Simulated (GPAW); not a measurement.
# Cold field emission from Cu(100): image-force barrier and current density at 5.8 V/nm

A cold cathode works because a strong field makes the barrier at a metal surface thin enough for electrons to tunnel out. The current depends exponentially on that barrier, so a designer must know how much of it the image force removes, and whether a computed work function is good enough to predict the current. Both questions are worked here for clean Cu(100). The first attempt contains an error, which is found and corrected further on.

## The barrier and the supply of electrons

At a distance z outside the image plane, an electron at the Fermi level sees the energy

U(z) = φ − eFz − e²/(16πε₀z)

Here φ is the work function and F the field. The last term is the classical attraction of the electron to its image. Without it the barrier is a triangle, and the WKB approximation gives a transmission exp(−G) with

G_tri = 2∫κ dz = bφ^(3/2)/F, b = 4√(2m₀)/(3ħe)

The image term lowers the top of the barrier by √(e³F/4πε₀). The top reaches the Fermi level at

F_φ = 4πε₀φ²/e³

With the scaled field f = F/F_φ, the remaining height is φ(1 − √f).

For the current, the metal is taken as a free-electron gas at zero temperature. Electrons whose energy of motion along the normal lies ε below the Fermi level reach the surface in numbers proportional to ε, and their transmission is smaller by exp(−ε/d), where 1/d = dG/dφ. Summing over ε gives

J = (4πm₀e/h³) d² exp(−G)

Writing 1/d = (3/2)bφ^(1/2)t/F turns this into

J = aF²/(φt²) × exp(−G), a = e³/(8πh)

For the triangle t is one. With the image force it is t ≈ 1 + f/9 − (f/18) ln f.

| quantity | symbol | value | unit | origin |
| --- | --- | --- | --- | --- |
| work function of clean Cu(100), outer layers relaxed | φ | 4.554 | eV | computed [1] |
| measured work function of the face | φ_exp | 4.65 | eV | measured [2] |
| field at the surface | F | 5.8 | V/nm | chosen condition |

[1] Computed: GPAW 26.7.0, PAW setups; slab in vacuum.

[2] Measured: "Self-assembly of the chiral donor-acceptor molecule DCzDCN on Cu(100)" (2023, arXiv:2310.19534); UPS (He I) secondary electron cut-off, normal emission; single crystal cleaned by Ar+ bombardment and annealing in UHV.

Constants: e^2/4πε_0 = 14.4 eV Å; ħ^2/2m_0 = 3.81 eV Å²; e = 1.6022×10⁻¹⁹ C; h = 6.6261×10⁻³⁴ J s.

## First attempt

The field at which the barrier vanishes, with 1 V/Å = 10 V/nm, is

F_φ = 4.554²/14.40 × 10 = 14.40 V/nm

f = 5.800/14.40 = 0.4028

The triangular barrier, with √3.810 = 1.952 and F = 0.5800 V/Å, has the exponent

G_tri = (4/3) × 4.554^(3/2)/(1.952 × 0.5800) = 11.45

The image force reduces the height from φ to φ(1 − √f), about 1.7 eV. This height takes the place of φ in the triangular exponent:

G = (4/3) × [4.554 × (1 − √0.4028)]^(3/2)/(1.952 × 0.5800) = 2.527

The prefactor function, with ln 0.4028 = −0.9093, is

t = 1 + 0.4028/9 + 0.4028 × 0.9093/18 = 1.065

In the current density one factor e cancels when φ is entered in eV, and the field is 5.800×10⁷ V/cm:

J = (1.6022×10⁻¹⁹)²/(8π × 6.6261×10⁻³⁴ × 4.554 × 1.065²) × (5.800×10⁷)² × exp(−2.527) = 8.02×10⁷ A/cm²

## A check on the width

The edges of the real barrier are where U(z) = 0. Multiplying by −z gives a quadratic equation, with z in Å:

0.58z² − 4.554z + 3.6 = 0

Its roots are z₁ = 0.892 Å and z₂ = 6.96 Å, so the barrier is 6.07 Å wide. The triangle used above, 1.7 eV high with a slope of 0.58 eV/Å, is only about 2.9 Å wide.

For triangles of equal height the WKB exponent is proportional to the base. A triangle with the right height and the right base would therefore have an exponent of about 5.3. The real barrier curves downwards everywhere, so it lies above the straight lines from its top to its edges, and its exponent must be larger still. The value 2.527 is impossible.

The fault lies in putting the lowered height into the triangular formula. That formula ties the width to the height, so lowering one shrinks the other in proportion. The image force does lower the top strongly, but it leaves most of the width: about 6.1 Å out of the original φ/eF, which is about 7.9 Å.

## The corrected exponent and current

The integral has to run over the real barrier. With x = eFz/φ it becomes G = v(f) G_tri, where

v(f) = (3/2) ∫ √(1 − x − f/(4x)) dx

taken between the zeros of the root. This is an elliptic integral, closely approximated by

v ≈ 1 − f + (f/6) ln f

It is one without the image force and zero at f = 1, as it must be. Differentiating G with respect to φ gives t = v − (4/3)f dv/df, which yields the expression already used, so t stands.

v = 1 − 0.4028 − 0.4028 × 0.9093/6 = 0.5362

G = 0.5362 × 11.45 = 6.139

J = (1.6022×10⁻¹⁹)²/(8π × 6.6261×10⁻³⁴ × 4.554 × 1.065²) × (5.800×10⁷)² × exp(−6.139) = 2.17×10⁶ A/cm²

The first attempt was too high by a factor of about 37.

## The measured work function

The same steps with 4.65 eV give

f_exp = 5.800 × 14.40/(10 × 4.65²) = 0.3863

v = 1 − 0.3863 + (0.3863/6) × ln 0.3863 = 0.5525

G_exp = 0.5525 × (4/3) × 4.65^(3/2)/(1.952 × 0.5800) = 6.524

R = exp(6.139 − 6.524) = 0.680

The prefactor changes by only about 2 %, so R is nearly the whole effect on the current.

| step | symbol | value | unit |
| --- | --- | --- | --- |
| field at which the barrier vanishes | F_φ | 14.40 | V/nm |
| scaled field | f | 0.4028 | – |
| exponent of the triangular barrier | G_tri | 11.45 | – |
| barrier correction | v | 0.5362 | – |
| exponent with the image force | G | 6.139 | – |
| prefactor function | t | 1.065 | – |
| current density, field in V/cm | J | 2.17×10⁶ | A/cm² |
| scaled field for the measured work function | f_exp | 0.3863 | – |
| exponent for the measured work function | G_exp | 6.524 | – |
| factor by which the measured work function changes the exponential | R | 0.680 | – |
| inner turning point | z_1 | 0.892 | Å |
| outer turning point | z_2 | 6.96 | Å |

| quantity | estimate | reference | unit | estimate less reference |
| --- | --- | --- | --- | --- |
| exponent with the image force | 6.139 | 6.118 (a) | – | +0.021 (+0.3 %) |
| triangular barrier, for contrast | 11.45 | 6.118 (a) | – | +5.33 (+87 %) |
| work function | 4.554 | 4.65 (b) | eV | −0.096 |

(a) Numerical quadrature of 2∫κ dz between the turning points, same inputs.

(b) Measured: "Self-assembly of the chiral donor-acceptor molecule DCzDCN on Cu(100)" (2023, arXiv:2310.19534); UPS (He I) secondary electron cut-off, normal emission; single crystal cleaned by Ar+ bombardment and annealing in UHV; stated uncertainty 1.1 %.

## What the comparison says

The quadrature uses the same barrier and the same inputs, so the excess of 0.3 % is the error of the short formula for v. It changes the current by about 2 %. This confirms the integration, not the shape of the barrier.

The image force nearly halves the exponent and raises the tunnelling exponential roughly two-hundredfold. A triangular barrier is useless for absolute currents at this field.

The computed work function is 0.096 eV below the measured one, about twice the stated uncertainty of the measurement. Steps left on the crystal would lower the measured value, so they cannot explain the difference. An error of this size is usual for density-functional work functions, which makes the calculation the likelier source. Relative to the measured value, it overrates the current by a factor of about 1.5.

Within this model, the computed work function is thus good enough for the order of magnitude of the current, and the field is the more critical input. The exponent changes with ln F at the rate −(v − f dv/df)G_tri = −(1 − f/6)G_tri, about −11. With the factor F², the current rises roughly as the thirteenth power of the field. An error of 3 % in the local field, which depends on the shape of the tip, does as much as the whole difference in work function.

The barrier is least certain at its inner edge. Less than an ångström from the image plane the classical image energy is already too deep, because the real potential levels off into the metal. The true barrier is therefore somewhat thicker and the current lower.

The free-electron supply is reasonable for this face, since an sp band crosses the Fermi level along the surface normal. The d states lie well below the Fermi level, where the transmission is far smaller. On a real copper tip, however, faces of lower work function may carry most of the current.

## Where the formula holds

- **Temperature:** kT must stay well below d, here about 0.25 eV; at room temperature it is a tenth of that. As kT approaches d, electrons above the Fermi level take over (thermal-field emission). At high temperature and weak field, emission passes over the lowered top as Schottky emission. Since d is nearly proportional to F, a weaker field narrows the cold range.
- **Field:** f must stay clearly below one. Near one, WKB fails and electrons leave over the top of the barrier.
- **Size:** the tip radius must be much larger than the barrier width, in practice tens of nanometres. At sharper tips the field weakens within the barrier, which becomes thicker, and the curved potential has to be integrated.
- **Current:** at very high current densities the emitted charge weakens the field at the surface, and space charge increasingly limits the current.

Measured cost of this study's runs, whether or not they are used above (GPAW, PBE, Cu, 8 atoms, k-mesh 12×12, cutoff 400 eV), on shared hosts:

| run | hardware | wall time |
| --- | --- | --- |
| relaxation | 1 thread of Intel Xeon 6975P-C (Granite Rapids) | 16 min |
| whole script | 1 thread of Intel Xeon 6975P-C (Granite Rapids) | 4.4 min |
| relaxation | 1 thread of Intel Xeon at 2.80GHz (Skylake/Cascade Lake) | 21 min |
| whole script | 1 thread of Intel Xeon at 2.80GHz (Skylake/Cascade Lake) | 4 min |
